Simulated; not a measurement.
# MgS (F-43m): I_S, q = +1, part 2 of 2

How does the lattice of MgS (F-43m) respond to I_S at charge +1, and which states lie at the filling edge? The model is a cell of 72 host atoms with 1 S taken out and 1 I put in.

Plane-wave PAW DFT, LDA; relaxation and single points of a defect supercell at fixed charge in a uniform background.

So far: The starting structure; Relaxation, LDA.

### 3. Levels and charges at this geometry

Level of this step: plane-wave PAW DFT, LDA; single point of a charged defect supercell on the structure relaxed with LDA.

This run also reports how far each state near the gap is spread.

Contents of qp1.point/input.yaml:

```yaml
crystal:
  checkpoint: "../qp1.relax.run"
  host: checkpoint
total_charge: 1
basis:
  ecutwfc: 420
  xc_grid: 2
hamiltonian:
  xc: lda
kpoints:
  mp_grid: { grid: [1, 1, 1], shift: [0.25, 0.25, 0.25] }
scf:
  occupations: { method: fixed }
  max_iter: 80
output:
  forces: true
  eigenvalues: true
  charged_corrections:
    epsilon: 4.19
    static_epsilon: 6.6
    defect_position: [0.416667, 0.416667, 0.5625]
  eigenstates: { localisation: true }
  populations: true
  band_densities: [{ bands: [v1, v1] }, { bands: [c1, c1] }]
  write_density: true
  write_potential: true
  volumetric_format: npy
checkpoint:
  write: "../qp1.point.run"
  compress: false
  write_wavefunctions: false
  write_every: 100000
```

On the command line:

```sh
dft run input.yaml --threads 4 --pin off --max-ram 6594MiB --backend cpu --events-out ev --progress --plain --runs-dir out
```

Numbers of over 12 decimals in the logs are rounded to 6 here.

Log:

```text
[...]
crystal.checkpoint: the structure is that of <dir>, a `relax` run, at its step 5: its result, under lda at a charge of 1 e; 72 atoms read, 0 with a starting moment; no density is read with it (checkpoint.read); crystal.structure_sha256 for this input is
[...]
Crystal: 72 atoms, lattice volume = 1574.573 Å³
Basis set: ecut = 420 eV, 30715 PW (Γ), exchange–correlation on 160×160×216 points (8 copies of the dense FFT grid, shifted against one another)
Bands: 365, of which v1, the nominal top of the filled ones, is band 293 counted from 1 (292 counted from 0)
Symmetry: 1 space group operations
[...]
k-points: 1
[...]
SCF iter   1: F=—  HF=-106354.213597 eV  |F-HF|=—  |Δ(HF+E_count)|=         —  Δρ=4.88e-3  dr2=4.14e-1  ethr=1.77e-3  ⟨swp⟩=5.0  Hψ=1144  notcnv=0  defer=70
[...]
SCF iter   7: F=-106354.005046 eV  HF=-106354.005046 eV  |F-HF|=2.49e-9  |Δ(HF+E_count)|=   3.12e-8  Δρ=6.11e-7  dr2=1.02e-8  ethr=1.71e-11  ⟨swp⟩=30.0  Hψ=4268  notcnv=0
SCF 1 converged in 7 iterations: F = -106354.005046 eV  dr2 = 1.02e-8
[...]
SCF converged after 7 iterations
Free energy (F): -106354.005046 eV
[...]
Internal energy: -106354.005046 eV  (E = F + TS)
E sigma→0 (E₀):  -106354.005046 eV
Fermi energy:    3.370276 eV
[...]
--- Forces (eV/Å), atoms counted from 1 ---
  atom   1  Mg     0.00091387     0.00320174    -0.00183701
  atom   2  S     -0.00127179    -0.00190037     0.00292249
  [... 19 atoms left out ...]
  atom  22  S     -0.00550270     0.00407049     0.00272669
  [... 7 atoms left out ...]
  atom  30  S      0.00251925     0.00146714     0.00342931
  [... 6 atoms left out ...]
  atom  37  Mg     0.00506637     0.00007203    -0.00785810
  atom  38  I     -0.00701313    -0.00680961     0.00447168
  atom  39  Mg     0.01437808     0.00990086     0.00683442
  [... 5 atoms left out ...]
  atom  45  Mg     0.01900488     0.00546209    -0.00652045
  atom  46  S     -0.00728046    -0.00090528    -0.00021059
  [... 7 atoms left out ...]
  atom  54  S      0.00265868    -0.00527088    -0.00057547
  [... 6 atoms left out ...]
  atom  61  Mg     0.00567770     0.01919946    -0.00175447
  atom  62  S      0.00142436    -0.00747116    -0.00076000
  [... 10 atoms left out ...]
  max |Σ_I F_I| component: 2.92e-5 eV/Å
--- Charged-cell corrections in eV (Makov–Payne, q = +1.000 e, ε = 4.190 of the electrons, 6.600 with the ions) ---
[...]
E_corr1          = +0.419816  (monopole, q²α_M/2εL)
  F Makov-Payne    = n/a  (the rows are of the electrons' constant alone; dft place-levels tells what screens the charge)
[...]
--- Band table (eV) ---
[...]
--- Löwdin populations: 72 sites ---
  site symbol       q [e]
     0     Mg      8.5959
     1      S      7.2700
  [... 19 atoms left out ...]
    21      S      7.2706
  [... 7 atoms left out ...]
    29      S      7.2703
  [... 6 atoms left out ...]
    36     Mg      8.6018
    37      I     17.5600
    38     Mg      8.6007
  [... 5 atoms left out ...]
    44     Mg      8.6029
    45      S      7.2705
  [... 7 atoms left out ...]
    53      S      7.2706
  [... 6 atoms left out ...]
    60     Mg      8.6029
    61      S      7.2705
  [... 10 atoms left out ...]
  spilling = 0.007677 (of n_electrons = 586.000000)
--- Band densities, each state counted as filled ---
  window                                       electrons  max residual (eV)  cut levels
  bands: [v1, v1]                               2.000000             1.3e-9           0
  bands: [c1, c1]                               2.000000             7.4e-5           0
```

Elapsed: 40 s, on 4 threads of Arm Neoverse V2, shared host; peak memory 2.9 GiB.

States next to the filling edge at the first k-point, on the run's own zero (eigenstates.tsv). The participation number counts the atoms that a state is spread over, of 72; bands count from 0.

```tsv
spin	band	energy (eV)	occupation	participation	largest share on	share
both	287	3.162	2.00	30.6	S66	0.07
both	288	3.171	2.00	29.8	S34	0.06
both	289	3.205	2.00	43.7	S72	0.04
both	290	3.243	2.00	39.6	S12	0.04
both	291	3.368	2.00	32.2	S18	0.06
both	292	3.370	2.00	43.2	S50	0.04
both	293	7.059	0.00	69.6	Mg39	0.02
both	294	7.445	0.00	56.1	Mg37	0.04
both	295	7.632	0.00	60.3	Mg39	0.03
both	296	7.677	0.00	61.1	Mg45	0.03
both	297	7.679	0.00	63.8	Mg37	0.03
```

Under LDA at one point at (¼, ¼, ¼), the highest filled state is spread over 43 of 72 atoms, and the lowest empty one, 3.69 eV above it, is spread over 70 of 72 atoms.

Valence electrons by atom (Löwdin), nearest atoms first, with the excess over far atoms of the same element, which can also hold differences between inequivalent host sites (the log counts sites from 0):

```tsv
atom	distance from the centre (Å)	electrons	excess
I38	0.02	17.560	-
Mg37	2.79	8.602	0.005
Mg61	2.79	8.603	0.006
Mg45	2.80	8.603	0.006
Mg39	2.84	8.601	0.004
S54	3.98	7.271	0.000
S62	3.98	7.271	0.000
S22	3.99	7.271	0.000
```

Smooth density of the highest filled band in the ac plane at fractional y = 0.417, through the centre, with atoms of S and I within 0.45 Å of it.

Ten even steps from '0' (0.00 × 1e-2 Å⁻³) to '9' (1.94 × 1e-2 Å⁻³), each cell a mean:
```
000111100000001221000000011110000
000000000000000000000011000000000
332000000013421000000256410000001
354200000002563000000149951000000
000110000000001100000000122100000
002442100000024531000001489520000
000011000000000110000000012210000
000000000000000000000000000000000
443100000001100000000134310000001
376300000000110000000037730000001
000110000000000000000000011000000
002563100000001110000000256410000
000111100000000000000000011110000
100000000000000000000000000000000
453100000012310000000012100000002
488300000002552000000024420000001
001121000000000100000000000000000
003785200000024531000000134310000
000122100000000110000000001100000
000000000001000000000010000000000
332100000024531000000144310000001
366300000014884100000036630000000
000110000000011200000000011000000
002563100000036852000000256310000
```
Columns run along a (11.9 Å), rows up along c (15.8 Å). Atoms in or near the plane, at fractional coordinates: S at (0.09, 0.06), S at (0.08, 0.31), S at (0.08, 0.56), S at (0.08, 0.82), S at (0.42, 0.06), S at (0.42, 0.31), I at (0.42, 0.56), S at (0.42, 0.81), S at (0.75, 0.06), S at (0.75, 0.31), S at (0.75, 0.56), S at (0.75, 0.81).

Smooth density of the lowest empty band in the ac plane at fractional y = 0.417, through the centre, with atoms of S and I within 0.45 Å of it.

Values in units of 1e-3 Å⁻³, 13 rows by 16 columns, each cell a mean:
```
 0.9  0.7  0.6  0.9  1.2  0.7  0.4  0.3  0.5  1.2  1.2  1.0  0.6  0.5  0.9  1.0
 2.1  2.4  1.0  1.6  0.9  1.0  2.5  1.0  0.6  0.7  0.5  1.6  1.5  0.7  0.8  0.3
 3.0  5.8  4.5  0.8  1.2  1.7  5.9  4.2  0.7  1.2  1.0  4.3  5.5  1.9  0.8  1.0
 1.8  1.1  0.7  0.5  1.5  1.2  0.7  0.8  0.5  2.0  2.3  1.2  1.0  0.5  1.0  2.2
 0.9  0.9  0.6  0.7  0.5  0.6  0.9  0.4  0.5  0.8  0.8  1.0  0.8  0.6  0.8  0.7
 4.5  5.9  4.0  0.3  0.3  1.9 -0.7  1.5  0.5  0.4  1.0  6.0  5.4  1.9  0.3  0.3
 0.9  2.2  1.7  0.5  1.1  0.8  1.1  1.5  0.4  1.2  1.4  1.3  2.4  1.1  0.6  0.9
 0.6  0.8  1.4  2.0  1.3  0.5  0.5  0.4  0.7  0.9  0.8  0.9  1.3  1.6  1.4  0.7
 4.9  5.2  2.3  1.1  0.8  2.8  6.4  3.3  0.7  1.0  0.9  5.8  5.6  1.5  1.1  0.5
 1.8  3.2  2.3  0.7  1.3  0.9  3.3  2.4  0.6  2.0  1.8  2.0  3.6  2.3  0.7  1.4
 1.3  1.0  0.7  0.9  1.2  0.8  0.4  0.3  0.6  1.3  1.4  1.1  0.7  0.5  0.9  1.3
 2.2  2.6  1.1  0.6  0.4  1.3  2.7  1.5  0.4  0.4  0.8  3.2  2.9  0.6  0.6  0.3
 2.4  4.3  3.6  0.4  0.6  0.9  2.9  2.9  0.5  0.7  0.7  2.6  3.2  1.4  0.5  0.6
```
Columns run along a (11.9 Å), rows up along c (15.8 Å). Atoms in or near the plane, at fractional coordinates: S at (0.09, 0.06), S at (0.08, 0.31), S at (0.08, 0.56), S at (0.08, 0.82), S at (0.42, 0.06), S at (0.42, 0.31), I at (0.42, 0.56), S at (0.42, 0.81), S at (0.75, 0.06), S at (0.75, 0.31), S at (0.75, 0.56), S at (0.75, 0.81).

Valence density in the ac plane at fractional y = 0.417, through the centre, with atoms of S and I within 0.45 Å of it. It is the smooth field of the valence electrons, not physical close to the nuclei.

Ten steps, logarithmic in the rise over the least value, from '0' (0 e/Å³) to '9' (15 e/Å³), each cell a mean:
```
111122111111111221111111112111011
110000000011100000000111000000001
332210000122332100001223211000012
444432000123444320001244443200012
343343210013433442100134334321002
133443211011234442111113344321111
111111110000011111101111112111011
110000000011100000000111000000001
332100000123332100001223221000012
444431000135787421001234443200012
343343210124799842100134334421002
133443210012356643210012344421111
111111110000112221100011112211111
110000000011100000000011000000001
232110000122321000000122211000012
444432000124444310001234443200012
343343210013433432100134324421001
133443211111344442110113444431111
111122111111111221101111122211111
110000000011100000000111000000001
232100000122322100001233210000011
344432000123444320001244443100012
343343210013433442100134334321001
133444311111334442111113344321111
```
Columns run along a (11.9 Å), rows up along c (15.8 Å). Atoms in or near the plane, at fractional coordinates: S at (0.09, 0.06), S at (0.08, 0.31), S at (0.08, 0.56), S at (0.08, 0.82), S at (0.42, 0.06), S at (0.42, 0.31), I at (0.42, 0.56), S at (0.42, 0.81), S at (0.75, 0.06), S at (0.75, 0.31), S at (0.75, 0.56), S at (0.75, 0.81).

### 4. One more run at this charge

The first relaxation is repeated from undisplaced atoms, with a change in its input.

Contents of qp1.try0/input.yaml:

```yaml
crystal:
  lattice:
    - [0.0, 8.3894084, 8.3894084]
    - [8.3894084, 0.0, 8.3894084]
    - [11.18587786, 11.18587786, 0.0]
  atoms:
    - { symbol: Mg, position: [0.0, 0.0, 0.0] }
    - { symbol: S, position: [0.08333333, 0.08333333, 0.0625] }
[... 11 atom lines left out ...]
    - { symbol: S, position: [0.08333333, 0.41666667, 0.5625] }
[... 1 atom line left out ...]
    - { symbol: S, position: [0.08333333, 0.41666667, 0.8125] }
[... 5 atom lines left out ...]
    - { symbol: S, position: [0.08333333, 0.75, 0.5625] }
[... 9 atom lines left out ...]
    - { symbol: S, position: [0.41666667, 0.08333333, 0.8125] }
[... 4 atom lines left out ...]
    - { symbol: Mg, position: [0.33333333, 0.33333333, 0.5] }
    - { symbol: I, position: [0.41666667, 0.41666667, 0.5625] }
    - { symbol: Mg, position: [0.33333333, 0.33333333, 0.75] }
    - { symbol: S, position: [0.41666667, 0.41666667, 0.8125] }
[... 3 atom lines left out ...]
    - { symbol: S, position: [0.41666667, 0.75, 0.3125] }
    - { symbol: Mg, position: [0.33333333, 0.66666667, 0.5] }
    - { symbol: S, position: [0.41666667, 0.75, 0.5625] }
[... 14 atom lines left out ...]
    - { symbol: Mg, position: [0.66666667, 0.33333333, 0.5] }
[... 10 atom lines left out ...]
    - { symbol: S, position: [0.75, 0.75, 0.8125] }
  host:
    repeats: [3, 3, 4]
    atoms:
      - { symbol: Mg, position: [0.0, 0.0, 0.0] }
      - { symbol: S, position: [0.25, 0.25, 0.25] }
total_charge: 1
basis:
  ecutwfc: 420
  xc_grid: 2
hamiltonian:
  xc: lda
kpoints:
  mp_grid: { grid: [1, 1, 1], shift: [0.25, 0.25, 0.25] }
scf:
  occupations: { method: fermi_dirac, width: 0.01 }
  max_iter: 80
output:
  forces: true
  charged_corrections:
    epsilon: 4.19
    static_epsilon: 6.6
    defect_position: [0.416667, 0.416667, 0.5625]
relax:
  f_tol: 0.02
  max_steps: 40
  escape_saddle: false
```

Log:

```text
[...]
Crystal: 72 atoms, lattice volume = 1574.573 Å³
Basis set: ecut = 420 eV, 30715 PW (Γ), exchange–correlation on 160×160×216 points (8 copies of the dense FFT grid, shifted against one another)
Bands: 365, of which v1, the nominal top of the filled ones, is band 293 counted from 1 (292 counted from 0)
Symmetry: 2 space group operations
[...]
k-points: 1
[...]
SCF iter   1: F=—  HF=-106351.962868 eV  |F-HF|=—  |Δ(HF+E_count)|=         —  Δρ=4.86e-3  dr2=3.95e-1  ethr=1.77e-3  ⟨swp⟩=9.0  Hψ=1763  notcnv=0  defer=22
[...]
SCF iter   6: F=-106351.757476 eV  HF=-106351.757476 eV  |F-HF|=2.02e-7  |Δ(HF+E_count)|=   1.90e-6  Δρ=5.15e-6  dr2=7.96e-7  ethr=1.71e-9  ⟨swp⟩=4.0  Hψ=1206  notcnv=0
SCF 1 converged in 6 iterations: F = -106351.757476 eV  dr2 = 7.96e-7
[...]
relax step   1: F+E_penalty+E_count = -106351.75747590 eV  Δ(F+E_penalty+E_count) = +0.000e0 eV  max|allowed force component| = 2.107e0 eV/Å  Δτ_max = 0.0000 Å  (6 SCF iters, dr2 threshold 1.00e-5 eV, accepted)
[...]
relax step   2: F+E_penalty+E_count = -106353.57315510 eV  Δ(F+E_penalty+E_count) = -1.816e0 eV  max|allowed force component| = 7.173e-1 eV/Å  Δτ_max = 0.1949 Å  (5 SCF iters, dr2 threshold 1.00e-4 eV, accepted)
[...]
relax step   5: F+E_penalty+E_count = -106354.00511945 eV  Δ(F+E_penalty+E_count) = -9.542e-4 eV  max|allowed force component| = 5.742e-3 eV/Å  Δτ_max = 0.0096 Å  (5 SCF iters, accepted)
NSCF: frozen V_eff on 1 k-points
[...]
SCF converged after 5 iterations
Free energy (F): -106354.005119 eV
[...]
Internal energy: -106354.005119 eV  (E = F + TS)
E sigma→0 (E₀):  -106354.005119 eV
Fermi energy:    5.216928 eV
[...]
--- Forces (eV/Å), atoms counted from 1 ---
  atom   1  Mg     0.00153748     0.00153748    -0.00220129
  atom   2  S     -0.00084842    -0.00084842     0.00050229
  [... 34 atoms left out ...]
  atom  37  Mg     0.00574297     0.00574297     0.00462618
  atom  38  I     -0.00370560    -0.00370560     0.00127396
  atom  39  Mg     0.00369462     0.00369462    -0.00478133
  atom  40  S     -0.00076604    -0.00076604     0.00205352
  [... 3 atoms left out ...]
  atom  44  S     -0.00218860    -0.00041590    -0.00009107
  atom  45  Mg    -0.00559094     0.00173027    -0.00098290
  atom  46  S      0.00216924    -0.00069441     0.00152268
  [... 13 atoms left out ...]
  atom  60  S     -0.00041590    -0.00218860    -0.00009107
  atom  61  Mg     0.00173027    -0.00559094    -0.00098290
  atom  62  S     -0.00069441     0.00216924     0.00152268
  [... 10 atoms left out ...]
  max |Σ_I F_I| component: 9.93e-5 eV/Å
--- Charged-cell corrections in eV (Makov–Payne, q = +1.000 e, ε = 6.600) ---
[...]
E_corr1          = +0.266520  (monopole, q²α_M/2εL)
[...]
--- Band table (eV) ---
[...]
--- Relaxed structure (5 steps of the walk, 5 accepted, 0 SCFs on fresh bases) ---
  F+E_penalty+E_count = -106354.00511945 eV   max|allowed force component| = 5.742e-3 eV/Å
  atoms:
    - { symbol: Mg, position: [-0.000631, -0.000631, 0.000936] }
    - { symbol: S, position: [0.083406, 0.083406, 0.062584] }
    [... 34 atoms left out ...]
    - { symbol: Mg, position: [0.320419, 0.320419, 0.490671] }
    - { symbol: I, position: [0.416219, 0.416219, 0.563782] }
    - { symbol: Mg, position: [0.319081, 0.319081, 0.781667] }
    - { symbol: S, position: [0.418466, 0.418466, 0.813814] }
    [... 3 atoms left out ...]
    - { symbol: S, position: [0.418420, 0.754192, 0.307112] }
    - { symbol: Mg, position: [0.321434, 0.705524, 0.488946] }
    - { symbol: S, position: [0.418446, 0.751131, 0.563518] }
    [... 13 atoms left out ...]
    - { symbol: S, position: [0.754192, 0.418420, 0.307112] }
    - { symbol: Mg, position: [0.705524, 0.321434, 0.488946] }
    - { symbol: S, position: [0.751131, 0.418446, 0.563518] }
    [... 10 atoms left out ...]
```

It took 96 s on 4 threads; peak memory 2.9 GiB; 6.1 min of CPU time.

The change under test: symmetric start. Keys that steer the run, such as step limits, occupations and the start, can differ too, as the input shows.

Relaxation path:

```tsv
step	energy less that of the first step (eV)	largest force component (eV/Å)
1	0.0000	2.1074
2	-1.8157	0.7173
3	-2.2327	0.1076
4	-2.2467	0.0214
5	-2.2476	0.0057
```

The run keeps the 2 symmetry operations that it works with, so distortions that break them were not tested.

The atoms that moved most (Å):

```tsv
atom	dx	dy	dz	length
Mg39	0.235	0.235	-0.239	0.409
Mg61	-0.223	0.202	0.226	0.377
Mg45	0.202	-0.223	0.226	0.377
Mg37	-0.213	-0.213	-0.217	0.371
S44	-0.025	-0.046	0.050	0.072
S60	-0.046	-0.025	0.050	0.072
S16	0.042	-0.015	-0.045	0.064
S32	-0.015	0.042	-0.045	0.064
```

With the change (symmetric start) the relaxation ends 0.000 eV below the first, level with it.

From the caveats of place-levels on the LDA run of this state at one point at (¼, ¼, ¼), each cut to its opening words:

- charge +1: how wide its charge is, is not read beside other atoms or cores, and a band state would take no correction

The relaxation ends 31 meV an atom lower, with a largest force component of 0.0057 eV/Å.

### 5. What came out

| Quantity | Value |
| --- | --- |
| charge | +1 |
| total moment | none, the run has no spin polarisation |
| energy gained in the first finished relaxation of this state as set up | 2.48 eV, from the randomly displaced start |
| largest displacement from the ideal sites | 0.42 Å |
| neighbours of I38 | Mg 2.80, Mg 2.80, Mg 2.80, Mg 2.81, S 3.98, S 3.98, S 3.98, S 3.98, S 3.98, S 3.99, S 3.99, S 4.00, S 4.00, S 4.02 Å |
| correction by place-levels, image charge and alignment (LDA) | 0.40 eV |
| move of I38 off its site | 0.02 Å |
| highest filled state at the first k-point | spread over 43 of 72 atoms |
| lowest empty state at the first k-point | 3.69 eV above it, spread over 70 of 72 atoms |

In words: At charge +1 the cell relaxes by 2.48 eV from its start (a figure that depends in part on that start) in its first finished relaxation; after the last one (LDA) atoms stand up to 0.42 Å from the ideal sites; at the first k-point the highest filled state is spread over 43 of 72 atoms and the lowest empty one lies 3.69 eV above it. place-levels (LDA) holds charge +1 at 0 μB, and puts (+1/0) at 3.38 eV (with band filling) above the valence top, with a gap of 3.36 eV. The energy fell by 2.479 eV from the randomly displaced start; against the sites as typed, Mg39 ends farthest off, by 0.42 Å, once the mean shift is taken out. With the change (symmetric start) the relaxation ends 0.000 eV below the first, level with it. What this leaves open: one k-point off the zone centre stands for the whole zone; LDA makes the gap too small and tends to spread out bound carriers; spin–orbit coupling, which can matter with heavy atoms, is left out.

[Logs are printed without paths, hosts, clocks, repeated set-up lines and the standing remarks that a program may print on its own settings, such as how far it seeks lower states.]

[Hosts, paths, dates, database ids (printed as entryN), source tags and the programs' standing remarks are cut or masked in the printed files.]

[A defect's name tells the site on which it was built; relaxed atoms can leave that site.]

[For some hosts the program warned that the k-mesh of the response run may be too coarse for force constants and the static dielectric constant; such warnings are not shown here.]
